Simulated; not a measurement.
# What other settings do to the phonons of AlN (P6_3/mmc), part 2 of 3

Wanted: the effect of changed and faulty phonon settings on AlN (P6_3/mmc).

DFT LDA, scalar-relativistic, plane waves, PAW; PAW set soft_1.

So far. Step 2 (Zone-centre response): Before it was imposed, the acoustic sum rule was missed by 2.4e-5 eV/Å² and the charge sum rule by 1.3e-4 e. Small misses are needed for a sound result but don't prove that mesh and cutoff are converged. The lowest optical mode is real, 286 cm⁻¹.

## Step 3: Response at finite wavevector

Stability and thermal properties need the whole zone. Linear response on a 3×3×4 q mesh gives force constants as far as a supercell of that size would, and the tensors from the zone-centre run are typed in so that the long-range dipole term is interpolated apart.

input.yaml

```yaml
crystal:
  lattice:
    - [3.2756806184, 0.0, 0.0]
    - [-1.6378403092, 2.8368226302, 0.0]
    - [0.0, 0.0, 4.1006263668]
  atoms:
    - { symbol: Al, position: [0.3333333333, 0.6666666667, 0.75] }
    - { symbol: Al, position: [0.6666666667, 0.3333333333, 0.25] }
    - { symbol: "N", position: [0.3333333333, 0.6666666667, 0.25] }
    - { symbol: "N", position: [0.6666666667, 0.3333333333, 0.75] }
kpoints:
  mp_grid: { grid: [9, 9, 8] }
hamiltonian:
  xc: lda
  pseudopotentials: { kind: paw, paw: { folder: soft_1 }, xc_functional: pbe }
scf:
  occupations: { method: fixed }
output:
  eigenvalues: true
phonons:
  method: dfpt
  qmesh: [3, 3, 4]
  temperatures: { t_max: 1000, t_step: 50 }
  qpath:
    path:
      - [[0.0, 0.0, 0.0], [0.5, 0.0, 0.0], [0.33333333, 0.33333333, 0.0], [0.0, 0.0, 0.0], [0.0, 0.0, 0.5], [0.5, 0.0, 0.5], [0.33333333, 0.33333333, 0.5], [0.0, 0.0, 0.5]]
      - [[0.5, 0.0, 0.5], [0.5, 0.0, 0.0]]
      - [[0.33333333, 0.33333333, 0.5], [0.33333333, 0.33333333, 0.0]]
    npoints: 10
  non_analytic_term:
    high_frequency_dielectric_tensor: [[4.4381, 0.0, 0.0], [0.0, 4.4381, 0.0], [0.0, 0.0, 4.8404]]
    born_effective_charges:
      - { species: Al, tensor: [[2.5317, 0.0, 0.0], [0.0, 2.5317, 0.0], [0.0, 0.0, 3.1101]] }
      - { species: Al, tensor: [[2.5317, 0.0, 0.0], [0.0, 2.5317, 0.0], [0.0, 0.0, 3.1101]] }
      - { species: "N", tensor: [[-2.5317, 0.0, 0.0], [0.0, -2.5317, 0.0], [0.0, 0.0, -3.1101]] }
      - { species: "N", tensor: [[-2.5317, 0.0, 0.0], [0.0, -2.5317, 0.0], [0.0, 0.0, -3.1101]] }
    source: "zone-centre run at this cell"
```

Command:

```sh
$ dft run input.yaml --threads 4 --pin off --max-ram 10240MiB --backend cpu --events-out ev --progress --plain --runs-dir out
```

Numbers of over 12 decimals in the logs are rounded to 6 here.

What it wrote:

```text
Warning: phonons: the dynamical matrix that this run interpolates holds no multipole term above the dipole-dipole one, and a site of this crystal is no centre of inversion, so its interpolated transverse optical and acoustic branches and sound speeds can stay off near Gamma, and the density of states and the thermodynamics with them. What a run solves at a wave vector of phonons.qpoints, Gamma apart, where the deck admits one, is free of this, and under fd what a larger phonons.supercell samples
[...]
Crystal: 4 atoms, lattice volume = 38.105 Å³
Basis set: ecut = 420 eV, 745 PW (Γ), exchange–correlation on 48×48×60 points (8 copies of the dense FFT grid, shifted against one another)
Bands: 12, of which v1, the nominal top of the filled ones, is band 8 counted from 1 (7 counted from 0)
Symmetry: 24 space group operations
k-points: 60 of 648
[...]
SCF iter   1: F=—  HF=-1782.321081 eV  |F-HF|=—  |Δ(HF+E_count)|=         —  Δρ=1.38e-1  dr2=8.69e0  ethr=3.10e-3  ⟨swp⟩=4.7  Hψ=3842  notcnv=0  defer=61
[...]
SCF iter   8: F=-1779.352991 eV  HF=-1779.352991 eV  |F-HF|=4.55e-13  |Δ(HF+E_count)|=  3.48e-11  Δρ=5.46e-8  dr2=9.92e-13  ethr=1.00e-12  ⟨swp⟩=6.3  Hψ=4087  notcnv=0
SCF 1 converged in 8 iterations: F = -1779.352991 eV  dr2 = 9.92e-13
[...]
NSCF: frozen V_eff on 60 k-points
[...]
DFPT response loops at q = (0, 0, 0) (fractional): preconditioner auto → none (the input reference at scf.mixing.eps_inf says where Resta's filter doesn't serve); β = 0.50; Broyden in place of MSR1
[...]
SCF converged after 8 iterations
Free energy (F): -1779.352991 eV
[...]
Internal energy: -1779.352991 eV  (E = F + TS)
E sigma→0 (E₀):  -1779.352991 eV
Fermi energy:    9.192620 eV
[...]
--- Band table (eV; the first three rows and the last of 60) ---
  k-point 0: bands = [... 4 lower, 5.8040, 7.5577, 7.5577, 9.1926, 12.8120, 13.7930, 17.4625, 17.4625]
  k-point 1: bands = [... 4 lower, 5.8640, 7.4861, 7.4861, 8.7775, 13.1431, 13.9731, 17.3252, 17.3252]
  k-point 2: bands = [... 4 lower, 6.0381, 7.2822, 7.2822, 7.8241, 13.8510, 14.4482, 17.1577, 17.1577]
  k-point 59: bands = [... 4 lower, 3.8740, 3.8740, 8.3825, 8.3825, 16.0740, 16.0740, 17.6127, 17.6127]
--- Phonons (Γ-DFPT): 4 representative perturbations + reference (Σ response iterations 12) ---
  ASR residual: 2.435e-5 → 0.000e0 eV/Å²; symmetrization residual: 1.098e-6 eV/Å²
  ASR residual per site (eV/Å²): 7.27e-6 7.27e-6 2.44e-5 2.44e-5
[...]
--- Phonons (arbitrary-q DFPT): 9 irreducible q on the 3×3×4 mesh ---
  q = [0.0000, 0.0000, 0.0000] (star 1, of the zone-centre solve; hermiticity 1.18e-7, symmetrization 3.73e-14): -0.00 0.00 0.00 285.84 338.09 338.09 417.61 685.93 685.93 687.60 701.76 701.76
  q = [0.0000, 0.0000, 0.2500] (star 2, 4 solved perturbations in 592 linear systems a pass and spin channel, the states on 200 of 648 k-point pairs; hermiticity 7.60e-8, symmetrization 8.95e-12): 150.42 150.42 188.20 322.49 322.49 408.74 685.01 685.01 691.38 696.39 696.39 779.02
[...]
q = [0.0000, 0.3333, 0.0000] (star 6, 6 solved perturbations on 225 of 648 k-point pairs; hermiticity 9.39e-8, symmetrization 4.98e-15): 149.96 234.16 370.36 375.70 393.68 407.69 497.27 634.12 651.88 703.10 716.62 844.73
[...]
sum rule: each row above includes the acoustic sum rule's correction from the zone centre's row sums; it moved no ω² by more than (0.69 cm⁻¹)²
  mesh force constants: q→R imaginary residual 0.00e0; ASR residual 2.435e-5 → 0.000e0 eV/Å²; symmetrization residual 3.197e-14 eV/Å²
  interpolated dispersion: 94 rows × 12 modes
  density of states and harmonic sums: on the 24×24×16 q-mesh, interpolated from the force constants of a 3×3×4 supercell (with the dipole–dipole term of supplied tensors)
  largest difference from the sums on the solved wave vectors: F 1.39e-2 eV, S 2.12e-5 and C_V 7.02e-6 eV/K
  zero-point energy: 0.377548 eV/cell   skipped modes (ω ≤ 0): 3   left out of the sums: 2.71e-5 of the cell's modes: C_V's classical limit lies that fraction below 3 k_B per atom; for a crystal, a wire or a layer, F and S can be off by more, and a phonons.interpolated_qmesh denser along its periods is the remedy for the sampling
```

The job ended after 76 s (4 threads of Arm Neoverse V1, shared host; peak memory 0.73 GiB).

This step gave:

- sum-rule residual before enforcement: 2.44e-5 eV/Å²
- lowest frequency on the path: 0 cm⁻¹
- highest frequency on the path or at a solved wavevector: 935.4 cm⁻¹
- mean frequency: 507.5 cm⁻¹
- Debye temperature (second moment): 1008 K
- logarithmic mean frequency: 465.4 cm⁻¹
- lowest mode on the q mesh (acoustic modes at Γ apart): 150.0 cm⁻¹
- zero-point energy per atom: 94.39 meV
- heat capacity at 300 K: 15.57 J/(mol atoms K)
- vibrational entropy at 300 K: 10.63 J/(mol atoms K)

Frequencies (cm⁻¹) solved at each irreducible wavevector; negative means imaginary. Frequencies by wavevector, by row:

```
q in reciprocal lattice units  star  mode 1  mode 2  mode 3  mode 4  mode 10  mode 11  mode 12
                        0 0 0     1       0       0       0   285.8    687.6    701.8    701.8
                     0 0 0.25     2   150.4   150.4   188.2   322.5    696.4    696.4      779
                     0 0 -0.5     1   264.2   264.2   264.2   264.2    687.4    727.5    727.5
                   0 0.3333 0     6     150   234.2   370.4   375.7    703.1    716.6    844.7
                0 0.3333 0.25    12     230   230.3   337.4   379.7    707.1    734.8    833.5
                0 0.3333 -0.5     6   271.6   271.6   328.9   328.9    683.6    787.4    787.4
              0.3333 0.3333 0     2   285.1   314.3   314.3   469.3    715.4    715.4    763.9
           0.3333 0.3333 0.25     4     293     293   345.3   446.9    726.2    726.2    751.1
           0.3333 0.3333 -0.5     2   277.8   277.8   400.2   400.2    715.2    727.5    727.5
```

Symmetry leaves 9 wavevectors to solve. The lowest mode among them, the acoustic zeros apart, lies at q = (0, 0.333, 0) and is real, 150 cm⁻¹.

## Step 4: Test: three SCF iterations

The change under test: three SCF iterations. The ground state may not be reached. Against the base run the input also has no typed dielectric and Born tensors and no q mesh.

input.yaml, the sections that differ from step 3:

```yaml
scf:
  occupations: { method: fixed }
  max_iter: 3
phonons:
  method: dfpt
# crystal, kpoints, hamiltonian, output: as in step 3
```

What it wrote:

```text
zone centre: on kpoints.mp_grid the ground state, and the responses unless they are solved on pairs of k-points, stand on 125 of the mesh's 648 k-points, reduced under 4 symmetry operations, with k and −k counted as one. Each operation leaves every solved displacement unchanged or reverses it
Engine: dft, aarch64-unknown-linux-gnu
Pseudopotentials: kind: paw
Pseudopotential: Al, paw, valence charge 3, recommended cutoff 420 eV (normal), soft_1/Al.paw
Pseudopotential: N, paw, valence charge 5, recommended cutoff 420 eV (normal), soft_1/N.paw
Functional definition: SPW92
  exchange = slater_x
  correlation = pw_c
Crystal: 4 atoms, lattice volume = 38.105 Å³
Basis set: ecut = 420 eV, 745 PW (Γ), exchange–correlation on 48×48×60 points (8 copies of the dense FFT grid, shifted against one another)
Bands: 12, of which v1, the nominal top of the filled ones, is band 8 counted from 1 (7 counted from 0)
Symmetry: 24 space group operations
k-points: 125 of 648 (irreducible under 4 space group operations, time reversal used)
Non-local potential: Al, projectors of the file, l = 0: 2, l = 1: 2, l = 2: 1
Non-local potential: N, projectors of the file, l = 0: 2, l = 1: 2, l = 2: 1
PAW form: soft (Blöchl's): semilocal exchange-correlation on the pseudo side does not see the compensation charge
PAW frozen core: Al, regenerated for the run's functional, and the local potential with it (the file was generated under x = pbe(κ = 0.804, μ = 0.219515), c = pbe(β = 0.066725))
PAW frozen core: N, regenerated for the run's functional, and the local potential with it (the file was generated under x = pbe(κ = 0.804, μ = 0.219515), c = pbe(β = 0.066725))
PAW one-centre angular grid: Al, 110 points (default); XC on 64 Gauss nodes
PAW one-centre angular grid: N, 110 points (default); XC on 64 Gauss nodes
Initial density: superposition of atomic densities (chi_scale 0.1, normalization cell, long waves kept (reshape's long-wave potential 0.00 eV rms))
Initial wavefunctions: pseudopotential atomic-orbital guess
Functional: x = slater, c = lda
SCF iter   1: F=—  HF=-1782.321112 eV  |F-HF|=—  |Δ(HF+E_count)|=         —  Δρ=1.38e-1  dr2=8.69e0  ethr=3.10e-3  ⟨swp⟩=5.3  Hψ=18249  notcnv=0
preconditioner: auto → none  [insulator: Δε(μ)=5.320 eV  Ē_g=14.966 eV  n_scr=8 (ndim 8)  ℏωp=24.1 eV  f_vac=0.000  ε∞_Penn≈3.6]
SCF iter   2: F=—  HF=-1779.747274 eV  |F-HF|=—  |Δ(HF+E_count)|=    2.57e0  Δρ=7.21e-2  dr2=1.14e0  ethr=3.10e-3  ⟨swp⟩=5.7  Hψ=13699  notcnv=0
SCF iter   3: F=—  HF=-1779.390710 eV  |F-HF|=—  |Δ(HF+E_count)|=   3.57e-1  Δρ=2.10e-2  dr2=9.13e-2  ethr=3.10e-3  ⟨swp⟩=5.4  Hψ=11989  notcnv=0
Error: did not converge after 3 iterations: dr2 = 9.13e-2 (threshold 1.00e-10), under the density mixer `msr1`, which `scf.mixing.algorithm: auto` chose by the deck's other keys (type `scf.mixing.algorithm: msr1` to keep it); at k-index 0, counted from 0 in this SCF's own list of k-points, the highest band that the last eigensolve's fill by count filled, 9.059571 eV, and the lowest that it left empty, 12.769411 eV, l [...]
```

It took 1.1 s on 4 threads; peak memory 0.37 GiB.

No converged result was reached; the numbers in the log don't describe the system.

The program's message: “did not converge after 3 iterations: dr2 = 9.13e-2 (threshold 1.00e-10), under the density mixer `msr1`, which `scf.mixing.algorithm: auto` chose by the deck's other keys (type `scf.mixing.algorithm: …”

The fault put into the input: too few SCF iterations.

## Step 5: Test: spin polarisation on

The change under test: spin polarisation on. A non-magnetic cell should fall back to the same result. Against the base run the input also has no typed dielectric and Born tensors, no q mesh and Gaussian smearing of 0.05 eV.

input.yaml, the sections that differ from step 4:

```yaml
crystal:
  lattice:
    - [3.2756806184, 0.0, 0.0]
    - [-1.6378403092, 2.8368226302, 0.0]
    - [0.0, 0.0, 4.1006263668]
  atoms:
    - { symbol: Al, position: [0.3333333333, 0.6666666667, 0.75], spin: 1.0 }
    - { symbol: Al, position: [0.6666666667, 0.3333333333, 0.25] }
    - { symbol: "N", position: [0.3333333333, 0.6666666667, 0.25] }
    - { symbol: "N", position: [0.6666666667, 0.3333333333, 0.75] }
scf:
  occupations: { method: gaussian, width: 0.05 }
output:
  eigenvalues: true
  populations: true
magnetization:
  spin_polarized: true
# kpoints, hamiltonian, phonons: as in step 4
```

What it wrote:

```text
[...]
Crystal: 4 atoms, lattice volume = 38.105 Å³
Basis set: ecut = 420 eV, 745 PW (Γ), exchange–correlation on 48×48×60 points (8 copies of the dense FFT grid, shifted against one another)
Bands: 13, of which v1, the nominal top of the filled ones, is band 8 counted from 1 (7 counted from 0)
Symmetry: 12 space group operations
[...]
k-points: 60 of 648 (time reversal used)
[...]
Starting moments: Σ|m| = 1 μB on 1 of 4 sites
[...]
SCF 1 converged in 13 iterations: F = -1779.352991 eV  dr2 = 2.08e-12
[...]
Bands: 12, of which v1, the nominal top of the filled ones, is band 8 counted from 1 (7 counted from 0)
Symmetry: 24 space group operations
k-points: 125 of 648 (irreducible under 4 space group operations, time reversal used)
[...]
Stability of the state it starts from, as read at its close in the collinear treatment: not read negative (Ritz values of 1 − χ₀K, real part plus size of imaginary part, from 0.74 to 0.75, by its mixing steps under the symmetry group of the SCF that read it); its run was given moments
iter 1 solved again at ethr=1.27e-8 eV; its pass at ethr=3.10e-3 eV (dr2=2.02e-6 eV) is discarded
SCF iter   1: F=—  HF=-1779.352991 eV  |F-HF|=—  |Δ(HF+E_count)|=         —  Δρ=3.43e-8 (↑3.43e-8 ↓3.43e-8)  dr2=2.01e-12  dr2_m=0.00e0  M=0.000 μB ∫|m|=0.000 μB  β_m=0.30  ethr=1.27e-8  ⟨swp⟩=3.1  Hψ=14026  notcnv=0
eigensolver tolerance schedule: the retry pair's looser diagonalisation over-reported the residual by 1007328.08 of it (diagonalisation noise at an unbounded share of the residual, at the tolerance the schedule requests for it); recorded, not acted on — ethr = c·dr2/N_el stays at c = 1.0e-1
[...]
SCF iter   2: F=-1779.352991 eV  HF=-1779.352991 eV  |F-HF|=9.09e-13  |Δ(HF+E_count)|=  8.41e-10  Δρ=2.53e-8 (↑2.53e-8 ↓2.53e-8)  dr2=9.16e-13  dr2_m=0.00e0  M=0.000 μB ∫|m|=0.000 μB  ethr=1.00e-12  ⟨swp⟩=7.5  Hψ=8702  notcnv=0
SCF 2 converged in 2 iterations: F = -1779.352991 eV  dr2 = 9.16e-13
[...]
SCF converged after 2 iterations
Magnetization: 0.0000 μB (8.0000 up, 8.0000 down)
Absolute magnetization: 0.0000 μB (∫|ρ↑−ρ↓|)
[...]
Per-site moments (μB) at R_I (Å): [(0.0, 0.780126), (0.0, 0.780126), (0.0, 0.780126), (0.0, 0.780126)]
Free energy (F): -1779.352991 eV
[...]
Internal energy: -1779.352991 eV  (E = F + TS)
E sigma→0 (E₀):  -1779.352991 eV
Fermi energy:    11.002298 eV
[...]
--- Band table (eV; the first three rows and the last of 250) ---
  k-point 0 ↑: bands = [... 4 lower, 5.8040, 7.5577, 7.5577, 9.1926, 12.8120, 13.7930, 17.4625, 17.4625]
  k-point 1 ↑: bands = [... 4 lower, 5.8640, 7.4861, 7.4861, 8.7775, 13.1431, 13.9731, 17.3252, 17.3252]
  k-point 2 ↑: bands = [... 4 lower, 6.0381, 7.2822, 7.2822, 7.8241, 13.8510, 14.4482, 17.1577, 17.1577]
  k-point 124 ↓: bands = [... 4 lower, 4.9130, 4.9130, 7.9934, 7.9934, 15.1142, 15.1142, 18.6744, 18.6744]
[...]
ASR residual: 4.348e-5 → 0.000e0 eV/Å²; symmetrization residual: 1.082e-6 eV/Å²
  ASR residual per site (eV/Å²): 2.44e-6 2.44e-6 4.35e-5 4.35e-5
[...]
non-analytic LO–TO correction: not included (Born effective charges unavailable; polar crystals: no LO–TO splitting at Γ)
--- Löwdin populations: 4 sites ---
  site symbol       q [e]    m [muB]
     0     Al      1.9060     0.0000
     1     Al      1.9060     0.0000
     2      N      6.0182     0.0000
     3      N      6.0182     0.0000
  spilling = 0.009468 (of n_electrons = 16.000000)
```

It took 12 s on 4 threads; peak memory 0.61 GiB.

This step gave:

| Item | Value |
| --- | --- |
| gap by spin | 3.619, 3.619 eV |
| sum-rule residual before enforcement | 4.35e-5 eV/Å² |

Without the LO-TO term. Patterns of degenerate modes are one choice out of their space. Modes at Γ, with each element's share of the kinetic energy:

```
mode  frequency (cm⁻¹)  symmetry  Al %  N %
   1               0.0  acoustic    66   34
   2               0.0  acoustic    66   34
   3               0.0  acoustic    66   34
   4             285.8       A2u    34   66
   5             338.1       E2g    79   21
   6             338.1       E2g    79   21
   7             417.6       B1g   100    0
   8             685.9       E1u    34   66
   9             685.9       E1u    34   66
  10             687.6       B1g     0  100
  11             701.8       E2g    21   79
  12             701.8       E2g    21   79
```

With spin polarisation on the modes at Γ move by less than 0.1 cm⁻¹.

[end of part 2 of 3]

[Logs are printed without paths, hosts, clocks, repeated set-up lines and the standing remarks that a program may print on its own settings, such as how far it seeks lower states.]

[Hosts, paths, dates, database ids (printed as entryN), source tags and the programs' standing remarks are cut or masked in the printed files.]
